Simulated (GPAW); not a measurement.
# NaCoO2: which magnetic order is lowest, part 2 of 2

Wanted: the moments of NaCoO2 and the energy of each order that was tried.

GPAW 26.7.0; PBE with U = 3.5 eV on Co d; plane waves with GPAW's PAW setups, scalar-relativistic.

So far. Step 2 (Start 1: ferro +): After 16 cycles the largest moment stands at 3.13 μB. Step 3 (Start 2: antiferro q=(0,1/2,1/2) +-): The skewed cell forces a large grid; a reduced cell would run far faster.

**4. Start 3: antiferro q=(1/2,1/2,1/2) +-**

An opposed order shows whether the pairs that it reverses prefer unlike signs.

The cell is doubled to 8 atoms to hold this order. Its mesh is chosen so that both cells sample the same points.

The input, order3.py:

```python
import json
import numpy as np
from ase import Atoms
from ase.parallel import paropen, parprint
from gpaw import GPAW

atoms = Atoms(['Na', 'Na', 'Co', 'Co', 'O', 'O', 'O', 'O'],
    cell=[[2.88136916, 1.66355926, 10.29331028],
         [0.0, 1.66355926, 10.29331028],
         [1.44068458, -0.83177963, 10.29331028]],
    scaled_positions=[[0.0, 0.0, 0.0],
         [0.5, 0.0, 0.0],
         [0.75, 0.5, 0.5],
         [0.25, 0.5, 0.5],
         [0.88470353, 0.23059294, 0.23059294],
         [0.38470353, 0.23059294, 0.23059294],
         [0.61529647, 0.76940706, 0.76940706],
         [0.11529647, 0.76940706, 0.76940706]],
    pbc=True,
    magmoms=[0.0, 0.0, 3.0, -3.0, 0.0, 0.0, 0.0, 0.0])
atoms.calc = GPAW(mode={'name': 'pw', 'ecut': 700},
    xc='PBE',
    kpts={'size': (5, 10, 10), 'gamma': True},
    occupations={'name': 'fermi-dirac', 'width': 0.05},
    convergence={'density': 1e-05, 'energy': 1e-05},
    maxiter=200,
    setups={'Co': ':d,3.5'},
    symmetry={'tolerance': 1e-4},
    txt='order3.txt')
e = atoms.get_potential_energy(force_consistent=True)
res = {'free_energy': e, 'energy_sigma0': atoms.get_potential_energy(), 'fermi_energy': atoms.calc.get_fermi_level()}
res['moments'] = atoms.get_magnetic_moments().tolist()
res['total'] = atoms.get_magnetic_moment()
parprint('site moments (muB):', np.round(res['moments'], 3))
parprint(f"total moment: {res['total']:.3f} muB")
parprint(f'free energy: {e:.6f} eV')
atoms.calc.write('order3.gpw')
with paropen('results.json', 'w') as f:
    json.dump(res, f)
```

On the command line:

```bash
OMP_NUM_THREADS=1 mpirun -n 4 gpaw python order3.py > order3.log
```

The program printed:

```text
UserWarning: The angles between your unit-cell vectors are 15.9, 15.4 and 15.4 degrees.  Results may be wrong!  Please Niggli-reduce your unit-cell so that the angles are closer to 90 degrees:

  from ase.build import niggli_reduce
  niggli_reduce(atoms)

UserWarning: The angles between your unit-cell vectors are 15.9, 15.4 and 15.4 degrees.  Results may be wrong!  Please Niggli-reduce your unit-cell so that the angles are closer to 90 degrees:

  from ase.build import niggli_reduce
  niggli_reduce(atoms)

[...]
- Maximum integral of absolute [eigenst]ate change: 4e-08 eV^2 / valence electron
maximum number of iterations: 200

SCF iterations
|iter     |      energy | eigst |  dens |  magmom |
|---------|-------------|-------|-------|---------|
|iter:   1|       0s |  -49.478364 | +0.09 |       |  +0.0000|
|iter:   2|      94s |  -47.416959 | -1.49 | -0.77 |  +0.0000|
|iter:   3|     190s |  -44.310585 | -0.59 | -0.82 |  +0.0000|
|iter:   4|     283s |  -44.367049 | -1.24 | -1.13 |  -0.0000|
|iter:   5|     376s |  -44.142532 | -1.75 | -1.19 |  +0.0000|
|iter:   6|     468s |  -44.809756 | -1.64 | -1.46 |  -0.0000|
|iter:   7|     562s |  -45.198195 | -2.81 | -1.90 |  -0.0000|
```

Run time: 13 min. Hardware: 4 MPI ranks of Arm Neoverse V2, shared host; peak memory 5.2 GiB.

The run was cut off at its time limit.

The skewed cell forces a large grid; a reduced cell would run far faster.

**5. Start 4: antiferro q=(0,0,1/2) +-**

Another pattern of signs weighs the neighbour shells otherwise.

The cell is doubled to 8 atoms to hold this order. Its mesh is chosen so that both cells sample the same points.

The input, order4.py:

```python
import json
import numpy as np
from ase import Atoms
from ase.parallel import paropen, parprint
from gpaw import GPAW

atoms = Atoms(['Na', 'Na', 'Co', 'Co', 'O', 'O', 'O', 'O'],
    cell=[[1.44068458, 0.83177963, 5.14665514],
         [-1.44068458, 0.83177963, 5.14665514],
         [0.0, -3.32711853, 10.29331028]],
    scaled_positions=[[0.0, 0.0, 0.0],
         [0.0, 0.0, 0.5],
         [0.5, 0.5, 0.25],
         [0.5, 0.5, 0.75],
         [0.23059294, 0.23059294, 0.11529647],
         [0.23059294, 0.23059294, 0.61529647],
         [0.76940706, 0.76940706, 0.38470353],
         [0.76940706, 0.76940706, 0.88470353]],
    pbc=True,
    magmoms=[0.0, 0.0, 3.0, -3.0, 0.0, 0.0, 0.0, 0.0])
atoms.calc = GPAW(mode={'name': 'pw', 'ecut': 700},
    xc='PBE',
    kpts={'size': (10, 10, 5), 'gamma': True},
    occupations={'name': 'fermi-dirac', 'width': 0.05},
    convergence={'density': 1e-05, 'energy': 1e-05},
    maxiter=200,
    setups={'Co': ':d,3.5'},
    symmetry={'tolerance': 1e-4},
    txt='order4.txt')
e = atoms.get_potential_energy(force_consistent=True)
res = {'free_energy': e, 'energy_sigma0': atoms.get_potential_energy(), 'fermi_energy': atoms.calc.get_fermi_level()}
res['moments'] = atoms.get_magnetic_moments().tolist()
res['total'] = atoms.get_magnetic_moment()
parprint('site moments (muB):', np.round(res['moments'], 3))
parprint(f"total moment: {res['total']:.3f} muB")
parprint(f'free energy: {e:.6f} eV')
atoms.calc.write('order4.gpw')
with paropen('results.json', 'w') as f:
    json.dump(res, f)
```

On the command line:

```bash
OMP_NUM_THREADS=1 mpirun -n 4 gpaw python order4.py > order4.log
```

The program printed:

```text
UserWarning: The angles between your unit-cell vectors are 30.9, 30.9 and 30.9 degrees.  Results may be wrong!  Please Niggli-reduce your unit-cell so that the angles are closer to 90 degrees:

  from ase.build import niggli_reduce
  niggli_reduce(atoms)

UserWarning: The angles between your unit-cell vectors are 30.9, 30.9 and 30.9 degrees.  Results may be wrong!  Please Niggli-reduce your unit-cell so that the angles are closer to 90 degrees:

  from ase.build import niggli_reduce
  niggli_reduce(atoms)

[...]
|iter:  11|     358s |  -45.479427c| -5.50 | -3.49 |  +0.0000|
|iter:  12|     394s |  -45.479817c| -4.98 | -3.68 |  -0.0000|
[...]
|iter:  14|     465s |  -45.480782 | -4.59 | -3.36 |  -0.0000|
|iter:  15|     501s |  -45.481307 | -4.26 | -3.42 |  +0.0000|
|iter:  16|     536s |  -45.481969 | -4.39 | -3.42 |  -0.0000|
|iter:  17|     572s |  -45.482160 | -3.95 | -3.71 |  +0.0000|
|iter:  18|     608s |  -45.482127c| -4.51 | -3.49 |  +0.0000|
|iter:  19|     643s |  -45.482317c| -5.50 | -3.42 |  +0.0000|
|iter:  20|     679s |  -45.482376c| -4.84 | -3.67 |  -0.0000|
|iter:  21|     714s |  -45.482386c| -4.87 | -3.83 |  +0.0000|
```

Run time: 14 min. Hardware: 4 MPI ranks; peak memory 2.3 GiB.

The run was cut off at its time limit.

The skewed cell forces a large grid; a reduced cell would run far faster.

**6. Start 5: no spin polarisation**

A run without seeds gives the energy of the state without moments.

The input, nospin.py:

```python
import json
import numpy as np
from ase import Atoms
from ase.parallel import paropen, parprint
from gpaw import GPAW

atoms = Atoms(['Na', 'Co', 'O', 'O'],
    cell=[[1.44068458, 0.83177963, 5.14665514],
         [-1.44068458, 0.83177963, 5.14665514],
         [0.0, -1.66355926, 5.14665514]],
    scaled_positions=[[0.0, 0.0, 0.0],
         [0.5, 0.5, 0.5],
         [0.23059294, 0.23059294, 0.23059294],
         [0.76940706, 0.76940706, 0.76940706]],
    pbc=True)
atoms.calc = GPAW(mode={'name': 'pw', 'ecut': 700},
    xc='PBE',
    kpts={'size': (10, 10, 10), 'gamma': True},
    occupations={'name': 'fermi-dirac', 'width': 0.05},
    convergence={'density': 1e-05, 'energy': 1e-05},
    maxiter=200,
    setups={'Co': ':d,3.5'},
    symmetry={'tolerance': 1e-4},
    txt='nospin.txt')
e = atoms.get_potential_energy(force_consistent=True)
res = {'free_energy': e, 'energy_sigma0': atoms.get_potential_energy(), 'fermi_energy': atoms.calc.get_fermi_level()}
parprint(f'free energy: {e:.6f} eV')
atoms.calc.write('nospin.gpw')
with paropen('results.json', 'w') as f:
    json.dump(res, f)
```

On the command line:

```bash
OMP_NUM_THREADS=1 mpirun -n 4 gpaw python nospin.py > nospin.log
```

The program printed:

```text
UserWarning: The angles between your unit-cell vectors are 30.9, 30.9 and 30.9 degrees.  Results may be wrong!  Please Niggli-reduce your unit-cell so that the angles are closer to 90 degrees:

  from ase.build import niggli_reduce
  niggli_reduce(atoms)

[...]
|          9 |         3.873 |     2.000 |
[...]
|         17 |        14.791 |     0.000 |
|         18 |        16.889 |     0.000 |
|         19 |        24.045 |     0.000 |
|         20 |        24.045 |     0.000 |

Gap: 2.736 eV
Transition (v -> c):
  (s=0, k=101, n=13, [0.50, 0.40, -0.40]) -> (s=0, k=93, n=14, [0.50, 0.20, 0.20])
Direct/indirect transitions are different
Direct gap: 2.850 eV
Transition at: (s=0, k=100, n=13, [0.50, 0.30, 0.30])

[key lines of the parts left out:]
Free energy:     -23.547016
Converged in 11 steps
dipole moment: (-0.000000, 0.000000, -14.362265)  # |e|*Ang
Fermi level: 6.751
```

The job ended after 47 s (4 MPI ranks; peak memory 1 GiB; 3.1 min of CPU time).

This step gave:

```yaml
final_state: non-magnetic (no spin polarisation)
```

It lies 884 meV a seeded atom under the first start.

**7. Ranking**

These are free energies at a smearing of 0.05 eV, so its entropy term is in the differences. They are divided by the number of seeded atoms, so that cells of unlike size compare. Wavevectors q in the names are fractions of the reciprocal vectors of the first run's cell.

Orders:

| start | final state | typed order kept | energy over the lowest (meV a seeded atom) | largest site moment (μB) | net moment (μB a primitive cell) | mesh matched | CPU time (s) |
| --- | --- | --- | --- | --- | --- | --- | --- |
| ferro + | ferromagnetic | yes | 883.7 | 3.132 | 4 | yes | 576.5 |
| no spin polarisation | non-magnetic | - | 0 | 0 | 0 | yes | 188.5 |

**8. What came out**

- lower run: without moments
- largest site moment: 0 μB
- next state: ferromagnetic, 884 meV a seeded atom higher

In words: No opposed order could be compared. The parallel start holds moments up to 3.13 μB. The next state costs 884 meV a seeded atom. 3 starts gave no converged result and are missing from the ranking; a lower order may hide there. No antiferromagnetic order was obtained, so the session says nothing on how the moments order.

[Logs and program files are shortened in this print: banners, set-up blocks, solver, clock and traceback lines can be left out without a mark of their own.]

[Logs are printed without paths, hosts, clocks, repeated set-up lines and the standing remarks that a program may print on its own settings, such as how far it seeks lower states.]

[Hosts, paths, dates, database ids (printed as entryN), source tags and the programs' standing remarks are cut or masked in the printed files.]

[Where a cell is said to come from a database of computed structures, the database is the Materials Project.]
